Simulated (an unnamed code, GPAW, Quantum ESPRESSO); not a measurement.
# Monolayer T-GeI2: surface electronic structure

How far below the vacuum do the levels of monolayer T-GeI2 lie, and where along the normal do they sit? Spin–orbit coupling is left out of the bands unless a step names it.

Calculated with the unnamed code, Quantum ESPRESSO 7.5 and GPAW 26.7.0; DFT, LDA, plane-wave PAW, default files, scalar-relativistic, in the first sound run; inputs show where later runs differ.

Report form: the programs' logs are mostly left out.

The database entry behind the starting cell has ideal inner coordinates that were not refined, so it need not match the best structure at ambient conditions.

**1. Set-up**

It takes space group P-3m1 (No. 164, trigonal). Conventional cell: a = 4.130 Å, b = 4.130 Å, c = 6.790 Å, α = 90.00°, β = 90.00°, γ = 120.00°. Nearest to I lie 3 Ge at 2.93 Å. Nearest to Ge lie 6 I at 2.93 Å. Farther neighbours and most contacts between anions are not listed.

**2. The crystal that the slab is cut from**

The crystal itself, as given and without relaxation, is the reference for what the surface changes.

The input, input.yaml:

```yaml
crystal:
  lattice:
    - [4.13, 0.0, 0.0]
    - [-2.065, 3.5766849176, 0.0]
    - [0.0, 0.0, 6.79]
  atoms:
    - { symbol: I, position: [0.6666666667, 0.3333333333, 0.75] }
    - { symbol: I, position: [0.3333333333, 0.6666666667, 0.25] }
    - { symbol: Ge, position: [0.0, 0.0, 0.0] }
kpoints:
  mp_grid: { grid: [12, 12, 4] }
scf:
  occupations: { method: fermi_dirac, width: 0.02 }
  n_extra_bands: 12
hamiltonian:
  xc: lda
  pseudopotentials: { kind: paw }
output:
  forces: true
  stress: true
  efg: { contact_densities: true }
  dos:
    projected: true
    de: 0.05
    e_range: [-30, 12]
    nscf_kmesh: { grid: [12, 12, 6] }
```

Command:

```console
dft run input.yaml --threads 8 --pin off --max-ram 14336MiB --backend cpu --events-out ev --progress --plain --runs-dir out
```

Run time: 3.9 s. Hardware: 8 threads of Arm Neoverse V2, shared host; peak memory 0.63 GiB; 22 s of CPU time.

This step gave:

* free energy: -18928.3905 eV
* Fermi energy: 7.276 eV
* symmetry operations: 12
* pressure: 0.6114 GPa
* gap on the k-mesh: 1.753 eV
* zero of energy: valence-band maximum
* share of occupied states in no projected shell: 0.0037 of the occupied states in the window

The DOS has structure finer than the step of the table below, so its rows give means over 1 eV, whole bins alone (the curve runs from -25.9 to 9.02 eV). Peaks (eV: height): total -24.4: 100; I 5p -3.3: 2.49, -1.5: 5.50, -0.3: 1.99, 3.3: 1.49; I 5s -12.2: 10.3; Ge 4p -4.3: 0.798, -2.9: 0.821, 2.9: 2.79, 3.3: 2.97; Ge 4s -8.0: 3.08, -0.3: 0.542.

The DOS by E, zero at the valence-band maximum; means over each step; values in states/eV/cell:

```tsv
E (eV)	total	I 5p	I 5s	Ge 4p	Ge 4s	Ge 3d
-25	0	0	0	0	0	0
-24	10.00	0.00184	9.7e-4	7.7e-5	0	10.00
-23	0	0	0	0	0	0
-22	0	0	0	0	0	0
-21	0	0	0	0	0	0
-20	0	0	0	0	0	0
-19	0	0	0	0	0	0
-18	0	0	0	0	0	0
-17	0	0	0	0	0	0
-16	0	0	0	0	0	0
-15	0	0	0	0	0	0
-14	0.00649	9.3e-5	0.00519	5.9e-5	0.00114	0
-13	1.40	0.0284	1.15	0.103	0.123	0
-12	2.59	0.0106	2.39	0.165	0.0248	9.2e-4
-11	0	0	0	0	0	0
-10	0	0	0	0	0	0
-9	0	0	0	0	0	0
-8	1.32	0.305	0.0756	2.8e-4	0.934	0
-7	0.681	0.160	0.107	7.5e-5	0.412	0
-6	0	0	0	0	0	0
-5	0.153	0.0991	0.00255	0.0504	6.1e-5	0
-4	1.95	1.32	0.0328	0.581	0.00760	1.5e-4
-3	2.92	2.14	0.0410	0.695	0.0255	2.2e-4
-2	3.18	2.80	0.0213	0.297	0.0348	7.8e-4
-1	2.79	2.49	0.00683	0.0552	0.203	6.6e-4
0	1.01	0.768	0.00202	0.0157	0.211	0
1	0	0	0	0	0	0
2	0.379	0.0669	0.0238	0.271	5.9e-4	0
3	3.75	1.01	0.0925	2.34	0.00358	0
4	1.87	0.612	0.0389	1.04	0.00145	0
5	1.02	0.0356	0.00133	0.0316	0.00126	0
6	1.15	0.0145	2.9e-4	0.0119	8.9e-4	0
7	2.14	0.0182	0.00173	0.0345	0.00147	0
8	3.01	0.0263	0.00213	0.0609	0.00312	0
```

Simulated valence spectra by photon energy, shown to 13 eV, since a deeper line would dwarf them at some energies; the 100 % can be that line's tail at the edge; this run's widths, added to any smearing of the DOS itself: Gaussian 0.2 eV, Lorentzian 0.2 eV. Table of intensity by binding energy, zero at the valence-band maximum; values in % of the maximum within 13 eV:

```tsv
binding energy (eV)	21.2 eV	40.8 eV	1486.7 eV	2150 eV	5414.7 eV
-1.0	1.33	1.43	0.994	0.939	0.682
-0.5	2.66	2.87	2.00	1.90	1.39
0.0	16.3	18.2	12.9	12.3	9.14
0.5	43.2	48.1	34.0	32.4	24.1
1.0	46.6	48.3	31.9	30.4	22.0
1.5	98.3	98.2	62.6	59.5	42.4
2.0	73.2	72.9	47.1	44.6	31.6
2.5	50.2	49.6	32.8	30.7	21.4
3.0	61.1	59.9	40.2	37.5	25.9
3.5	48.1	47.1	31.9	29.7	20.5
4.0	37.1	36.1	24.6	22.8	15.6
4.5	23.8	23.1	15.9	14.7	9.98
5.0	3.27	3.31	2.36	2.19	1.53
5.5	1.46	1.61	1.25	1.17	0.855
6.0	1.01	1.30	1.14	1.07	0.827
6.5	1.05	1.79	1.85	1.76	1.45
7.0	4.43	10.3	12.0	11.6	9.90
7.5	7.81	20.0	22.9	22.1	18.7
8.0	10.8	27.7	30.3	29.2	24.3
8.5	1.04	2.41	2.68	2.56	2.14
9.0	0.437	0.926	1.09	1.04	0.874
9.5	0.287	0.614	0.806	0.765	0.661
10.0	0.217	0.522	0.800	0.763	0.683
10.5	0.175	0.546	0.998	0.963	0.895
11.0	0.147	0.733	1.60	1.57	1.50
11.5	-	1.53	3.89	3.85	3.79
12.0	-	13.5	37.6	37.6	37.7
12.5	-	26.3	70.5	70.3	69.9
```

The spectra weight each projected shell by its atomic cross section (Dirac–Hartree–Slater) and angular factor, for linear light with the analyser at 0° from the polarisation. Broadening, on top of any smearing of the DOS itself: a Gaussian of 0.2 eV and a Lorentzian of 0.2 eV plus 0 times the binding energy (full widths), Fermi edge at 300 K. Curves are cut 10 eV under the photon energy, above any shell that the free atom's threshold puts out of reach, or at the lower edge of the window: 11.2 eV at 21.2 eV, 25.9 eV at 40.8 eV, 25.9 eV at 1486.7 eV, 25.9 eV at 2150 eV and 25.9 eV at 5414.7 eV. Dipole terms alone, which is rough above 3 keV; no background, satellites or final-state effects.

Share of each shell in the spectrum's area (%), by photon energy:

```tsv
shell	21.2 eV	40.8 eV	1486.7 eV	2150 eV	5414.7 eV
I 5s	0.0	5.7	14.2	19.7	34.6
I 5p	93.9	51.3	26.8	35.3	43.8
Ge 4s	0.0	5.1	5.7	7.6	11.3
Ge 4p	6.0	2.9	2.4	2.5	1.8
Ge 3d	0.0	35.0	51.0	34.9	8.6
```

Cross sections used, in Mb an electron:

```tsv
shell	21.2 eV	40.8 eV	1486.7 eV	2150 eV	5414.7 eV
I 5s	-	0.050	9.6e-4	4.9e-4	8.5e-5
I 5p	1.9	0.19	7.5e-4	3.7e-4	4.8e-5
Ge 4s	0.0022	0.078	7.4e-4	3.7e-4	5.4e-5
Ge 4p	0.73	0.064	3.6e-4	1.5e-4	1.2e-5
Ge 3d	-	0.17	0.0019	5.3e-4	1.5e-5
```

**3. Relaxation**

System of this step: GeI2. The cell holds 3 atoms: 2 I and 1 Ge. Its edges and angles: a = 4.130 Å, b = 4.130 Å, c = 18.395 Å, α = 90.0°, β = 90.0°, γ = 120.0°. It derives from GeI2. How the cell was made: sheets cut from a layered crystal; 1 sheet. Regions: L1, 1 atom (1 I); L2, 1 atom (1 Ge); L3, 1 atom (1 I). Vacuum lies along c.

Levels and vacuum steps follow bond lengths, so the atoms are relaxed first. A dispersion term is on. Its parameters are those fitted for PBE, a rough choice beside LDA, which binds strongly by itself.

The input, input.yaml:

```yaml
crystal:
  lattice:
    - [4.13, 0.0, 0.0]
    - [-2.065, 3.576684918, 0.0]
    - [0.0, 0.0, 18.395]
  atoms:
    - { symbol: I, position: [0.333333333, 0.666666667, 0.592280511] }
    - { symbol: Ge, position: [0.0, 0.0, 0.5] }
    - { symbol: I, position: [0.666666667, 0.333333333, 0.407719489] }
kpoints:
  mp_grid: { grid: [6, 6, 1] }
scf:
  occupations: { method: fermi_dirac, width: 0.02 }
  n_extra_bands: 8
hamiltonian:
  xc: lda
  pseudopotentials: { kind: paw }
  dispersion: d3bj
output:
  forces: true
  write_potential: true
  volumetric_format: []
relax:
  f_tol: 0.03
  max_steps: 45
  cell: { fix: [c, alpha, beta] }
```

It took 2.1 s on 8 threads; peak memory 0.62 GiB; 13 s of CPU time.

The steps of the relaxation:

```tsv
step	energy less that of the first step (eV)	largest force component (eV/Å)	pressure (GPa)	volume (Å³)
1	0.0000	0.0700	-0.11	271.73
2	-0.0084	0.0687	-0.17	265.83
3	-0.0101	0.0292	-0.07	264.16
4	-0.0105	0.0007	0.00	263.08
5*	-0.0098	0.0007	0.00	263.08
```

Relaxation steps marked * repeat the geometry before them on a plane-wave basis chosen anew for their cell, so energy and pressure can jump there.

The run keeps the 12 symmetry operations that it works with, so distortions that break them were not tested.

```tsv
cell as run	before	after	change
a (Å)	4.130	4.064	-1.6 %
b (Å)	4.130	4.064	-1.6 %
```

The atoms that moved most (Å, along periodic axes as changes of fractional coordinates times the final cell, across vacuum about the mean position):

```tsv
atom	dx	dy	dz	length
I1	0.000	0.000	0.046	0.046
I3	0.000	0.000	-0.046	0.046
```

Final coordinates:

```xyz
3
Lattice="4.0638 0.0000 0.0000 -2.0319 3.5193 0.0000 0.0000 0.0000 18.3950" Properties=species:S:1:pos:R:3
I     0.0000    2.3462   10.9408
Ge    0.0000    0.0000    9.1975
I     2.0319    1.1731    7.4542
```

This step gave:

- free energy: -18928.9819 eV
- Fermi energy: -0.04800 eV
- pressure: 3.77e-4 GPa
- gap on the k-mesh: 2.089 eV
- ionisation potential, upper face: 5.708 eV
- upper vacuum level less the lowest empty level (Kohn–Sham affinity): 3.619 eV
- ionisation potential, lower face: 5.708 eV

The relaxation ends with a largest force component of 7.0e-4 eV/Å.

**4. Layer-resolved bands, DOS and potential**

The main run: bands along the zone's path, the projected DOS and the planar potential.

The input, input.yaml:

```yaml
crystal:
  lattice:
    - [4.0637602105, 0.0, 0.0]
    - [-2.0318801053, 3.5193195772, 0.0]
    - [0.0, 0.0, 18.395]
  atoms:
    - { symbol: I, position: [0.3333333333, 0.6666666667, 0.5947694948] }
    - { symbol: Ge, position: [0.0, 0.0, 0.5] }
    - { symbol: I, position: [0.6666666667, 0.3333333333, 0.4052305052] }
kpoints:
  mp_grid: { grid: [6, 6, 1] }
scf:
  occupations: { method: fermi_dirac, width: 0.02 }
  n_extra_bands: 8
hamiltonian:
  xc: lda
  pseudopotentials: { kind: paw }
output:
  forces: true
  write_potential: true
  volumetric_format: []
  efg: { contact_densities: true }
  dos:
    projected: true
    de: 0.05
    e_range: [-30, 12]
    method: { smearing: { sigma: 0.12, scheme: gaussian } }
  eigenstates:
    kpoints:
      - [0.33333333, 0.33333333, 0.0]
      - [0.31666667, 0.31666667, 0.0]
      - [0.3, 0.3, 0.0]
      - [0.28333333, 0.28333333, 0.0]
      - [0.26666667, 0.26666667, 0.0]
      - [0.25, 0.25, 0.0]
      # [... 40 more points ...]
      - [0.36666667, 0.26666667, 0.0]
      - [0.35, 0.3, 0.0]
    e_range: [-8.0, 6.0]
    unfold:
      supercell_matrix: [[1, 0, 0], [0, 1, 0], [0, 0, 1]]
      layers:
        axis: 3
        edges: [0.190269, 0.43079, 0.45386, 0.54614, 0.56921, 0.809731]
```

Run time: 2.8 s. Hardware: 8 threads; peak memory 0.73 GiB.

This step gave:

```yaml
free_energy: -18928.2491 eV
fermi_energy: -0.04813 eV
share_of_occupied_states_in_no_projected_shell: 0.0036 of the occupied states in the window
ionisation_potential_upper_face: 5.659 eV
ionisation_potential_lower_face: 5.659 eV
gap_on_the_path: 2.040 eV
```

A(k,E), total over k along the path and E. Zero: valence-band maximum.

Ten even steps from '0' (0.01 eV⁻¹) to '9' (4.46 eV⁻¹), each cell a mean:
```
334432110000000001111111111333
543335543100000134556666667555
123333355442224543233322332221
000011113566566433211122100000
000000000012321100000000000000
000000000000000000000000000000
000000000000000000000000000000
000000000000000000000000000000
000112233331012332000000000000
333221100113442112321000012333
000000112467985333345433331100
223333455346566522223444443222
543334433673335676533333334555
001233224411111333333333210000
002321253000000022233344553100
333334410000000002210100113443
765432000000000000122000001357
111100000000000000001222232211
000000000000000000000000000000
000000000000000000000000000000
000000000000000000000000000000
000000000000000000000000000000
```
Columns: k along the path (Å⁻¹) from 0 to 2.44; rows upwards: E (eV) from -6.64 to 4.18.

A(k,E), top over k along the path and E. Zero: valence-band maximum.

Ten even steps from '_' (0.00 eV⁻¹) to '@' (1.46 eV⁻¹), each cell a mean:
```
::::----::....______________________..________..____..::::::
----::::::----::::..____________::::----============++------
....::::....::::::::::......::--::....::::::::..::::........
______________....::----::----::................____________
______________________......________________________________
____________________________________________________________
____________________________________________________________
____________________________________________________________
______....::::::::::::..__..::::::::________________________
------::::....____....------::....::--::..________..::------
..__________....--++**%%@@%%++--------==++==------::........
::::--------==**++--==++==++**++::::::----====++====--::::::
++====----====----++**--::--++++**++==--::::--------==++++++
____..::----::..==--..........------------::::::::..________
____..::::..::==::______________::..::----------====--..____
------::::----..__________________..::____________..--==----
++++==----::________________________..::..__________..::==++
____..__________________________________..::::::::::::....__
____________________________________________________________
____________________________________________________________
____________________________________________________________
____________________________________________________________
```
Columns: k along the path (Å⁻¹) from 0 to 2.44; rows upwards: E (eV) from -6.64 to 4.18.

A(k,E), middle over k along the path and E. Zero: valence-band maximum.

Ten even steps from '0' (0.00 eV⁻¹) to '9' (1.45 eV⁻¹), each cell a mean:
```
345542110000000001111111111333
864446654200000146788888899778
234445677664446865433332343432
000111224799998654321111100000
000000000013331110000000000000
000000000000000000000000000000
000000000000000000000000000000
000000000000000000000000000000
000011222221012221000000000000
111111000013331001210000001111
000000001223542111123222221000
111111222124344311111222211111
221111222452224444322111112222
000112113310001222233332200000
001211242000000021122334453100
223344410000000002200000013432
654331000000000000121000001256
011000000000000000001222222210
000000000000000000000000000000
000000000000000000000000000000
000000000000000000000000000000
000000000000000000000000000000
```
Columns: k along the path (Å⁻¹) from 0 to 2.44; rows upwards: E (eV) from -6.64 to 4.18.

Peaks of A(k,E) at the labelled points: for each region the eleven nearest the zero at most, each over 6 % of that point's highest, and the highest may be left out; weight and spread sum the levels within three half widths or 0.3 eV, so near peaks share levels. Peaks of the spectral function, the first 40 of 53 rows:

```tsv
point	weight on	E (eV)	A (1/eV)	weight near the peak	rms spread of levels (eV)
K	total	-3.92	4.927	3	0.108
K	total	-1.84	4.308	2	0
K	total	-0.54	2.199	1	0
K	total	3.4	4.353	2	0
K	total	4.04	2.339	1	0
K	top	-3.9	1.292	0.825	0.111
K	top	-1.84	1.444	0.671	0
K	top	-0.54	0.81	0.37	0
K	top	3.4	0.927	0.424	0
K	top	4.04	0.563	0.244	0
K	middle	-3.92	1.538	0.823	0.087
K	middle	-1.84	0.771	0.356	0
K	middle	-0.54	0.418	0.189	0
K	middle	3.4	2.07	0.961	0
K	middle	4.04	0.744	0.301	0
Γ	total	-2.14	2.321	1	0
Γ	total	-1.2	5.472	4	0.135
Γ	total	-0.96	5.612	5	0.238
Γ	total	-0.6	2.985	3	0.178
Γ	total	2.1	2.42	1	0
Γ	total	2.68	4.407	2	0
Γ	top	-2.14	0.7	0.301	0
Γ	top	-1.2	1.707	1.32	0.135
Γ	top	-0.96	1.902	1.538	0.215
Γ	top	2.08	0.444	0.185	0
Γ	top	2.68	0.666	0.297	0
Γ	middle	-2.14	0.488	0.211	0
Γ	middle	-1.2	1.108	0.674	0.129
Γ	middle	-0.98	0.84	1.024	0.283
Γ	middle	-0.58	0.873	0.584	0.185
Γ	middle	2.1	0.89	0.344	0
Γ	middle	2.68	2.523	1.167	0
M	total	-4.56	2.172	1	0
M	total	-3	2.507	2	0.189
M	total	-2.64	2.56	2	0.189
M	total	-1.86	2.477	1	0
M	total	-1.24	4.123	2	0.04
M	total	2.74	2.302	1	0
M	total	3.5	4.305	2	0.017
M	top	-4.56	0.604	0.278	0
```

The DOS has structure finer than the step of the table below, so its rows give means over 1 eV, whole bins alone (the curve runs from -26.2 to 6.89 eV). Peaks (eV: height): total -24.3: 44.1, -12.2: 6.72, -1.8: 7.38, 3.6: 9.03; I 5p -3.4: 3.15, -3.0: 3.63, -1.8: 6.80, 3.6: 2.89; I 5s -13.2: 1.17, -12.2: 6.25; Ge 4p -3.4: 1.36, -3.0: 1.17, 3.1: 2.75, 3.6: 5.04; Ge 4s -7.9: 2.48, -7.5: 1.26, -0.5: 0.740, 0.0: 0.514.

The DOS by E, zero at the valence-band maximum; means over each step; values in states/eV/cell:

```tsv
E (eV)	total	I 5p	I 5s	Ge 4p	Ge 4s	Ge 3d
-25	0.461	9.3e-5	5.3e-5	0	0	0.460
-24	9.54	0.00177	9.4e-4	8.8e-5	3.7e-6	9.54
-23	0	0	0	0	0	0
-22	0	0	0	0	0	0
-21	0	0	0	0	0	0
-20	0	0	0	0	0	0
-19	0	0	0	0	0	0
-18	0	0	0	0	0	0
-17	0	0	0	0	0	0
-16	0	0	0	0	0	0
-15	0	0	0	0	0	0
-14	0.0109	2.3e-4	0.00861	3.4e-5	0.00203	0
-13	1.24	0.0263	1.00	0.0891	0.121	5.7e-5
-12	2.75	0.0105	2.52	0.183	0.0294	9.7e-4
-11	0	0	0	0	0	0
-10	0	0	0	0	0	0
-9	0	0	0	0	0	0
-8	1.21	0.280	0.0681	1.2e-4	0.862	0
-7	0.785	0.182	0.122	1.8e-4	0.478	0
-6	0	0	0	0	0	0
-5	0.129	0.0803	0.00205	0.0459	0	0
-4	1.61	1.05	0.0289	0.519	0.00223	1.1e-4
-3	2.79	1.98	0.0454	0.716	0.0263	2.0e-4
-2	4.03	3.60	0.0225	0.346	0.0335	0.00100
-1	2.46	2.16	0.00288	0.0511	0.217	5.5e-4
0	0.983	0.758	8.9e-4	0.00770	0.208	0
1	0	0	0	0	0	0
2	0.295	0.0447	0.0202	0.214	4.6e-4	0
3	3.47	0.947	0.0863	2.19	0.00276	0
4	2.26	0.719	0.0491	1.24	5.6e-4	0
5	1.50	0.0160	5.5e-4	0.0118	8.8e-4	0
6	2.14	0.0112	0.00102	0.0237	3.6e-4	0
```

Sums over each group's atoms; a table of it gives point samples, which can step over narrow peaks. Table of DOS of the group by E, zero at the valence-band maximum; values in states/eV:

```tsv
E (eV)	layer 1: I 5p	layer 3: I 5p	layer 2: Ge 4p	layer 2: Ge 4s	layer 1: I 5s	layer 3: I 5s	layer 2: Ge 3d
-25	0	0	0	0	0	0	0
-24	2.0e-4	2.0e-4	2.1e-5	0	1.0e-4	1.0e-4	2.28
-23	0	0	0	0	0	0	0
-22	0	0	0	0	0	0	0
-21	0	0	0	0	0	0	0
-20	0	0	0	0	0	0	0
-19	0	0	0	0	0	0	0
-18	0	0	0	0	0	0	0
-17	0	0	0	0	0	0	0
-16	0	0	0	0	0	0	0
-15	0	0	0	0	0	0	0
-14	0	0	0	0	0	0	0
-13	0.0118	0.0118	0.0600	0.106	0.362	0.362	0
-12	0.00269	0.00269	0.108	0.0184	1.13	1.13	0.00116
-11	0	0	0	0	0	0	0
-10	0	0	0	0	0	0	0
-9	0	0	0	0	0	0	0
-8	0.243	0.243	1.8e-4	1.50	0.0384	0.0384	7.4e-5
-7	0.0944	0.0944	2.4e-4	0.424	0.0688	0.0688	0
-6	0	0	0	0	0	0	0
-5	3.8e-5	3.8e-5	4.4e-5	0	0	0	0
-4	0.592	0.592	0.568	0.00174	0.0212	0.0212	1.5e-4
-3	1.42	1.42	0.906	0.0128	0.0400	0.0400	2.3e-4
-2	2.21	2.21	0.244	0.0726	0.0142	0.0142	0.00139
-1	1.10	1.10	0.0396	0.113	9.7e-4	9.7e-4	6.8e-4
0	0.645	0.645	0.0122	0.363	7.5e-4	7.5e-4	5.3e-5
1	0	0	0	0	0	0	0
2	0.00662	0.00662	0.116	0	0.00963	0.00963	0
3	0.510	0.510	2.53	0.00270	0.0245	0.0245	0
4	0.0987	0.0987	0.335	2.1e-5	0.00261	0.00261	0
5	0.0135	0.0135	0.0180	0.00226	3.8e-4	3.8e-4	0
6	0.00408	0.00408	0.0155	3.4e-4	4.5e-4	4.5e-4	0
```

Simulated valence spectra by photon energy, shown to 13 eV, since a deeper line would dwarf them at some energies; the 100 % can be that line's tail at the edge; this run's widths, added to any smearing of the DOS itself: Gaussian 0.15 eV, Lorentzian 0.2 eV plus 0.03 an eV of depth. Intensity against binding energy, zero at the valence-band maximum; values in % of the maximum within 13 eV:

```tsv
binding energy (eV)	21.2 eV	100 eV	1486.7 eV	8047.8 eV	9251.7 eV
-1.0	1.51	1.44	1.87	1.24	1.15
-0.5	3.33	2.61	4.07	2.79	2.57
0.0	24.8	17.8	31.0	22.0	20.4
0.5	37.6	25.1	46.0	32.4	29.9
1.0	47.6	19.6	50.2	33.6	30.7
1.5	70.5	22.7	70.3	45.9	41.7
2.0	84.3	28.2	84.9	55.1	50.2
2.5	37.6	14.1	38.6	23.9	21.8
3.0	52.9	20.6	54.9	34.2	31.2
3.5	41.0	16.8	43.0	26.3	24.0
4.0	27.9	12.0	29.5	17.9	16.4
4.5	17.5	8.11	18.6	11.2	10.3
5.0	3.89	3.24	4.76	3.05	2.82
5.5	1.83	2.88	2.89	2.04	1.92
6.0	1.34	3.52	2.93	2.27	2.17
6.5	1.51	6.14	4.85	4.15	3.99
7.0	4.37	22.6	18.5	16.8	16.2
7.5	6.96	39.7	31.9	28.8	27.7
8.0	6.38	35.8	28.4	25.0	24.0
8.5	1.45	8.92	6.52	5.72	5.52
9.0	0.641	5.00	3.26	2.90	2.82
9.5	0.408	4.39	2.68	2.49	2.45
10.0	0.300	4.74	2.88	2.85	2.82
10.5	0.237	5.97	3.82	4.04	4.02
11.0	0.195	9.12	6.37	7.16	7.14
11.5	-	19.9	15.3	18.1	18.1
12.0	-	73.4	60.3	72.9	72.9
12.5	-	83.6	69.0	82.7	82.7
```

(Continued in part 2 of 3.)

[Logs are printed without paths, hosts, clocks, repeated set-up lines and the standing remarks that a program may print on its own settings, such as how far it seeks lower states.]

[Hosts, paths, dates, database ids (printed as entryN), source tags and the programs' standing remarks are cut or masked in the printed files.]

[Maps of the electrostatic potential energy from the unnamed code leave out the sawtooth potential of an applied field or a dipole correction, so their vacuum need not be flat; work functions include it.]
